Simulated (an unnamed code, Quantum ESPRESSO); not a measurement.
# KI (Fm-3m): modes at Γ and the response to a field

Wanted: the vibrations of KI (Fm-3m) at Γ, by two programs.

Program: Quantum ESPRESSO 7.5. Level of theory: DFT LDA, scalar-relativistic, plane waves, PseudoDojo norm-conserving pseudopotentials. Results are calculated unless marked as measured.

### Step 1. The starting structure

The structure is cubic, space group Fm-3m (No. 225). Conventional cell: a = 7.066 Å, b = 7.066 Å, c = 7.066 Å, α = 90.00°, β = 90.00°, γ = 90.00°. Nearest to K lie 6 I at 3.53 Å. Nearest to I lie 6 K at 3.53 Å. Farther neighbours and most contacts between anions are not listed.

As a file:

```cif
data_structure
_symmetry_space_group_name_H-M 'Fm-3m'
_symmetry_Int_Tables_number 225
_cell_length_a 7.0655
_cell_length_b 7.0655
_cell_length_c 7.0655
_cell_angle_alpha 90.000
_cell_angle_beta 90.000
_cell_angle_gamma 90.000
_cell_volume 352.73
loop_
_atom_site_label
_atom_site_type_symbol
_atom_site_symmetry_multiplicity
_atom_site_Wyckoff_symbol
_atom_site_fract_x
_atom_site_fract_y
_atom_site_fract_z
_atom_site_occupancy
K1 K 4 a 0.00000 0.00000 0.00000 1
I1 I 4 b 0.00000 0.50000 0.00000 1
```

### Step 2. A first look

A cheap run with smearing and empty bands tells whether the crystal has a gap, which decides between fixed occupations and smearing later on.

Contents of probe.in:

```
&CONTROL
  calculation = 'scf'
  prefix      = 'x'
  outdir      = './tmp'
  pseudo_dir  = './pseudo'
  tprnfor     = .true.
  tstress     = .true.
  verbosity   = 'high'
/
&SYSTEM
  ibrav       = 2
  celldm(1)   = 13.35195442
  nat         = 2
  ntyp        = 2
  ecutwfc     = 72.0
  occupations = 'smearing'
  smearing    = 'gaussian'
  degauss     = 0.01
/
&ELECTRONS
  conv_thr         = 1.0d-07
  mixing_beta      = 0.7
  electron_maxstep = 100
/
ATOMIC_SPECIES
 K      39.0983  K.upf
 I     126.9045  I.upf
ATOMIC_POSITIONS crystal
 K      0.000000000   0.000000000   0.000000000
 I      0.500000000   0.500000000   0.500000000
K_POINTS automatic
 4 4 4 0 0 0
```

Run with:

```sh
OMP_NUM_THREADS=1 mpirun -n 2 pw.x -nk 2 -in probe.in > probe.out
```

The program printed:

```text
[banners, grids, parts of the stress and lines that vanish by symmetry left out]
Program PWSCF v.7.5
     bravais-lattice index     =            2
     lattice parameter (alat)  =      13.3520  a.u.
[...]
kinetic-energy cutoff     =      72.0000  Ry
     charge density cutoff     =     288.0000  Ry
     scf convergence threshold =      1.0E-07
[...]
Exchange-correlation= SLA  PW   NOGX NOGC
                           (   1   4   0   0   0   0   0)
[...]
48 Sym. Ops., with inversion, found
[...]
(     0          1          0      )
                  (     0          0          1      )
[...]
(  0.0000000  1.0000000  0.0000000 )
                  (  0.0000000  0.0000000  1.0000000 )
[...]
(     1          0         -1      )
                  (     0          0         -1      )
[...]
(     0          1         -1      )
                  (     0          1          0      )
[...]
( -1.0000000  0.0000000  0.0000000 )
                  (  0.0000000  1.0000000  0.0000000 )
[...]
number of k points=     8  Gaussian smearing, width (Ry)=  0.0100
[...]
c_bands:  2 eigenvalues not converged
[...]
End of self-consistent calculation
[...]
the Fermi energy is     3.5806 ev
!    total energy              =     -86.08744973 Ry
[...]
convergence has been achieved in   5 iterations
[...]
atom    1 type  1   force =     0.00000000    0.00000000   -0.00000000
     atom    2 type  2   force =     0.00000000    0.00000000    0.00000000
[...]
Total force =     0.000000     Total SCF correction =     0.000000
[...]
total   stress  (Ry/bohr**3)                   (kbar)     P=      -13.14
[...]
XML data file, charge density, pseudopotentials, collected wavefunctions

   JOB DONE.
```

It took 3.4 s on 2 MPI ranks of AMD EPYC 9R14 (Zen 4), shared host.

This step gave:

| Quantity | Value |
| --- | --- |
| volume per atom | 44.09 Å³ |
| pressure | -1.314 GPa |
| gap on the k-mesh | 3.602 eV |

A gap of 3.6 eV opens on this mesh, so the crystal is taken as an insulator; the start stands at -1.3 GPa.

### Step 3. Relaxing the cell and atoms

The relaxation runs at a cutoff a fifth above that of the response, since stress converges more slowly with the basis than frequencies do. Forces and stress are brought to rest with tight thresholds.

Contents of relax.in:

```
&CONTROL
  calculation   = 'vc-relax'
  prefix        = 'x'
  outdir        = './tmp'
  pseudo_dir    = './pseudo'
  tprnfor       = .true.
  tstress       = .true.
  forc_conv_thr = 2.0d-05
  etot_conv_thr = 1.0d-07
  nstep         = 40
/
&SYSTEM
  ibrav       = 2
  celldm(1)   = 13.35195442
  nat         = 2
  ntyp        = 2
  ecutwfc     = 86
  occupations = 'fixed'
  nbnd        = 10
/
&ELECTRONS
  conv_thr         = 1.0d-11
  mixing_beta      = 0.7
  electron_maxstep = 100
/
&IONS
/
&CELL
  press_conv_thr = 0.2
/
ATOMIC_SPECIES
 K      39.0983  K.upf
 I     126.9045  I.upf
ATOMIC_POSITIONS crystal
 K      0.000000000   0.000000000   0.000000000
 I      0.500000000   0.500000000   0.500000000
K_POINTS automatic
 6 6 6 0 0 0
```

Run with:

```sh
OMP_NUM_THREADS=1 mpirun -n 2 pw.x -nk 2 -in relax.in > relax.out
```

The program printed:

```text
[banners, grids, parts of the stress and lines that vanish by symmetry left out]
[banner, memory and clock lines left out]
Program PWSCF v.7.5

[...]
kinetic-energy cutoff     =      86.0000  Ry
     charge density cutoff     =     344.0000  Ry
     scf convergence threshold =      1.0E-11
[...]
energy convergence thresh.=      1.0E-07
     force convergence thresh. =      2.0E-05
     press convergence thresh. =      2.0E-01
     Exchange-correlation= SLA  PW   NOGX NOGC
                           (   1   4   0   0   0   0   0)
[...]
48 Sym. Ops., with inversion, found
[...]
number of k points=    16
[...]
End of self-consistent calculation
[...]
highest occupied, lowest unoccupied level (ev):     1.1084    4.7117
!    total energy              =     -86.08756510 Ry
[...]
convergence has been achieved in   9 iterations
[...]
atom    1 type  1   force =     0.00000000    0.00000000    0.00000000
     atom    2 type  2   force =     0.00000000    0.00000000    0.00000000
     Total force =     0.000000     Total SCF correction =     0.000000
[...]
total   stress  (Ry/bohr**3)                   (kbar)     P=      -13.18
[...]
number of bfgs steps    =   0
[...]
CELL_PARAMETERS (alat= 13.35195442)
[...]
ATOMIC_POSITIONS (crystal)
K                0.0000000000        0.0000000000        0.0000000000
I                0.5000000000        0.5000000000        0.5000000000
[...]
New effective cutoffs (rho, wfc):  345.23   86.38
[...]
End of self-consistent calculation
[...]
highest occupied, lowest unoccupied level (ev):     1.1554    4.7739
!    total energy              =     -86.08791432 Ry
[...]
convergence has been achieved in   7 iterations
[...]
atom    1 type  1   force =     0.00000000    0.00000000    0.00000000
     atom    2 type  2   force =    -0.00000000   -0.00000000   -0.00000000
     Total force =     0.000000     Total SCF correction =     0.000000
[...]
total   stress  (Ry/bohr**3)                   (kbar)     P=      -12.56
[...]
number of bfgs steps    =   1
[...]
WARNING: bfgs curvature condition failed, Theta= 0.843
[...]
CELL_PARAMETERS (alat= 13.35195442)
[...]
ATOMIC_POSITIONS (crystal)
K               -0.0000000000        0.0000000000       -0.0000000000
I                0.5000000000        0.5000000000        0.5000000000
[...]
New effective cutoffs (rho, wfc):  347.57   86.96
[...]
End of self-consistent calculation
[...]
highest occupied, lowest unoccupied level (ev):     1.2268    4.8686
!    total energy              =     -86.08840319 Ry
[...]
convergence has been achieved in   8 iterations
[...]
atom    1 type  1   force =    -0.00000000   -0.00000000    0.00000000
     atom    2 type  2   force =    -0.00000000   -0.00000000    0.00000000
     Total force =     0.000000     Total SCF correction =     0.000000
[...]
total   stress  (Ry/bohr**3)                   (kbar)     P=      -11.59
[...]
number of bfgs steps    =   2
[...]
CELL_PARAMETERS (alat= 13.35195442)
[...]
ATOMIC_POSITIONS (crystal)
[...]
New effective cutoffs (rho, wfc):  351.12   87.85
[...]
End of self-consistent calculation
[...]
atom    1 type  1   force =     0.00000000   -0.00000000    0.00000000
     atom    2 type  2   force =    -0.00000000    0.00000000   -0.00000000
     Total force =     0.000000     Total SCF correction =     0.000000
[...]
total   stress  (Ry/bohr**3)                   (kbar)     P=       -2.68
[...]
number of bfgs steps    =   5
[...]
New effective cutoffs (rho, wfc):  369.68   92.49
[...]
highest occupied, lowest unoccupied level (ev):     1.9271    5.7988
!    total energy              =     -86.09058710 Ry
[...]
convergence has been achieved in   9 iterations
[...]
atom    1 type  1   force =     0.00000000    0.00000000   -0.00000000
     atom    2 type  2   force =     0.00000000    0.00000000   -0.00000000
     Total force =     0.000000     Total SCF correction =     0.000000
[...]
total   stress  (Ry/bohr**3)                   (kbar)     P=        0.31
[...]
number of bfgs steps    =   6
[...]
New effective cutoffs (rho, wfc):  369.18   92.37
[...]
highest occupied, lowest unoccupied level (ev):     1.9108    5.7771
!    total energy              =     -86.09058821 Ry
[...]
convergence has been achieved in   6 iterations
[...]
atom    1 type  1   force =     0.00000000    0.00000000    0.00000000
     atom    2 type  2   force =     0.00000000    0.00000000    0.00000000
     Total force =     0.000000     Total SCF correction =     0.000000
[...]
total   stress  (Ry/bohr**3)                   (kbar)     P=       -0.01
[...]
number of bfgs steps    =   7
[...]
CELL_PARAMETERS (alat= 13.35195442)
[...]
ATOMIC_POSITIONS (crystal)
[...]
New effective cutoffs (rho, wfc):  369.20   92.37
[...]
End of self-consistent calculation
[...]
highest occupied, lowest unoccupied level (ev):     1.9114    5.7779
!    total energy              =     -86.09058821 Ry
[...]
convergence has been achieved in   4 iterations
[...]
atom    1 type  1   force =     0.00000000   -0.00000000   -0.00000000
     atom    2 type  2   force =    -0.00000000   -0.00000000   -0.00000000
     Total force =     0.000000     Total SCF correction =     0.000000
[...]
total   stress  (Ry/bohr**3)                   (kbar)     P=       -0.00
[...]
bfgs converged in   9 scf cycles and   8 bfgs steps
[...]
End of BFGS Geometry Optimization
     Final enthalpy           =     -86.0905882133 Ry
     File ./tmp/x.bfgs deleted, as requested
[...]
CELL_PARAMETERS (alat= 13.35195442)
[...]
ATOMIC_POSITIONS (crystal)
K                0.0000000000       -0.0000000000       -0.0000000000
I                0.5000000000        0.5000000000        0.5000000000
[...]
Final scf calculation at the relaxed structure.
[...]
kinetic-energy cutoff     =      86.0000  Ry
     charge density cutoff     =     344.0000  Ry
     scf convergence threshold =      1.0E-13
[...]
press convergence thresh. =      2.0E-01
     Exchange-correlation= SLA  PW   NOGX NOGC
                           (   1   4   0   0   0   0   0)
[...]
48 Sym. Ops., with inversion, found
[...]
number of k points=    16
[...]
c_bands:  1 eigenvalues not converged
     c_bands:  1 eigenvalues not converged
     c_bands:  1 eigenvalues not converged
     c_bands:  1 eigenvalues not converged
     c_bands:  1 eigenvalues not converged
[...]
End of self-consistent calculation
[...]
highest occupied, lowest unoccupied level (ev):     1.9114    5.7779
!    total energy              =     -86.09057398 Ry
[...]
convergence has been achieved in  11 iterations
[...]
atom    1 type  1   force =    -0.00000000   -0.00000000    0.00000000
     atom    2 type  2   force =     0.00000000    0.00000000    0.00000000
     Total force =     0.000000     Total SCF correction =     0.000000
[...]
total   stress  (Ry/bohr**3)                   (kbar)     P=       -0.02
[...]
XML data file, charge density, pseudopotentials, collected wavefunctions
```

Run time: 51 s. Hardware: 2 MPI ranks.

The steps of the relaxation:

| step | energy less that of the first step (eV) | largest force (eV/Å) | pressure (GPa) | volume (Å³) |
| --- | --- | --- | --- | --- |
| 1 | 0.0000 | 0.0000 | -1.32 | 88.18 |
| 2 | -0.0048 | 0.0000 | -1.26 | 87.59 |
| 3 | -0.0114 | 0.0000 | -1.16 | 86.71 |
| 4 | -0.0203 | 0.0000 | -1.00 | 85.40 |
| 5 | -0.0308 | 0.0000 | -0.74 | 83.45 |
| 6 | -0.0399 | 0.0000 | -0.27 | 80.59 |
| 7 | -0.0411 | 0.0000 | 0.03 | 79.05 |
| 8 | -0.0411 | 0.0000 | 0.00 | 79.21 |
| 9 | -0.0411 | 0.0000 | 0.00 | 79.20 |
| 10 | -0.0409 | 0.0000 | 0.00 | 79.20 |

| conventional cell, symmetrised | before | after | change |
| --- | --- | --- | --- |
| a (Å) | 7.066 | 6.817 | -3.5 % |
| b (Å) | 7.066 | 6.817 | -3.5 % |
| c (Å) | 7.066 | 6.817 | -3.5 % |
| volume (Å³/atom) | 44.09 | 39.60 | -10.2 % |

The relaxed structure:

```cif
data_structure
_symmetry_space_group_name_H-M 'P 1'
_symmetry_Int_Tables_number 1
_cell_length_a 4.8204
_cell_length_b 4.8204
_cell_length_c 4.8204
_cell_angle_alpha 60.000
_cell_angle_beta 60.000
_cell_angle_gamma 60.000
_cell_volume 79.20
loop_
_atom_site_label
_atom_site_type_symbol
_atom_site_fract_x
_atom_site_fract_y
_atom_site_fract_z
_atom_site_occupancy
K1 K 0.00000 0.00000 0.00000 1
I2 I 0.50000 0.50000 0.50000 1
```

The last row of the table of steps is pw.x's closing run on a basis chosen anew for the final cell, so its energy can jump.

Numbers from this step:

* volume per atom: 39.60 Å³
* pressure: -0.002 GPa
* gap on the k-mesh: 3.866 eV

The volume changes by -10.2 % from the cell with which this run began.

### Step 4. Self-consistent run for the response

The response is built on this ground state, so it is converged far tighter than an energy would need. With a gap, occupations are fixed, which also allows the response to an electric field.

Contents of scf.in:

```
&CONTROL
  calculation = 'scf'
  prefix      = 'x'
  outdir      = './tmp'
  pseudo_dir  = './pseudo'
  tprnfor     = .true.
  tstress     = .true.
/
&SYSTEM
  ibrav       = 2
  celldm(1)   = 12.88235748
  nat         = 2
  ntyp        = 2
  ecutwfc     = 72.0
  occupations = 'fixed'
  nbnd        = 10
/
&ELECTRONS
  conv_thr         = 1.0d-12
  mixing_beta      = 0.7
  electron_maxstep = 100
/
ATOMIC_SPECIES
 K      39.0983  K.upf
 I     126.9045  I.upf
ATOMIC_POSITIONS crystal
 K      0.000000000   0.000000000   0.000000000
 I      0.500000000   0.500000000   0.500000000
K_POINTS automatic
 6 6 6 0 0 0
```

Run with:

```sh
OMP_NUM_THREADS=1 mpirun -n 2 pw.x -nk 2 -in scf.in > scf.out
```

The program printed:

```text
[banners, grids, parts of the stress and lines that vanish by symmetry left out]
[banner, memory and clock lines left out]
Program PWSCF v.7.5

[...]
kinetic-energy cutoff     =      72.0000  Ry
     charge density cutoff     =     288.0000  Ry
     scf convergence threshold =      1.0E-12
[...]
Exchange-correlation= SLA  PW   NOGX NOGC
                           (   1   4   0   0   0   0   0)
[...]
48 Sym. Ops., with inversion, found
[...]
number of k points=    16
[...]
End of self-consistent calculation
[...]
highest occupied, lowest unoccupied level (ev):     1.9114    5.7779
!    total energy              =     -86.09054235 Ry
[...]
convergence has been achieved in  10 iterations
[...]
atom    1 type  1   force =     0.00000000    0.00000000    0.00000000
     atom    2 type  2   force =     0.00000000    0.00000000    0.00000000
     Total force =     0.000000     Total SCF correction =     0.000000
[...]
total   stress  (Ry/bohr**3)                   (kbar)     P=       -0.03
[...]
XML data file, charge density, pseudopotentials, collected wavefunctions
```

Run time: 6.1 s. Hardware: 2 MPI ranks; 12 s of CPU time.

This step gave:

- pressure: -0.003000 GPa

The cell stands at -0.0030 GPa, close enough for phonons.

(Part 1 of 3 ends here.)

[Host names and launcher messages were left out of these logs when they were recorded.]

[Logs are printed without paths, hosts, clocks, repeated set-up lines and the standing remarks that a program may print on its own settings, such as how far it seeks lower states.]

[Hosts, paths, dates, database ids (printed as entryN), source tags and the programs' standing remarks are cut or masked in the printed files.]
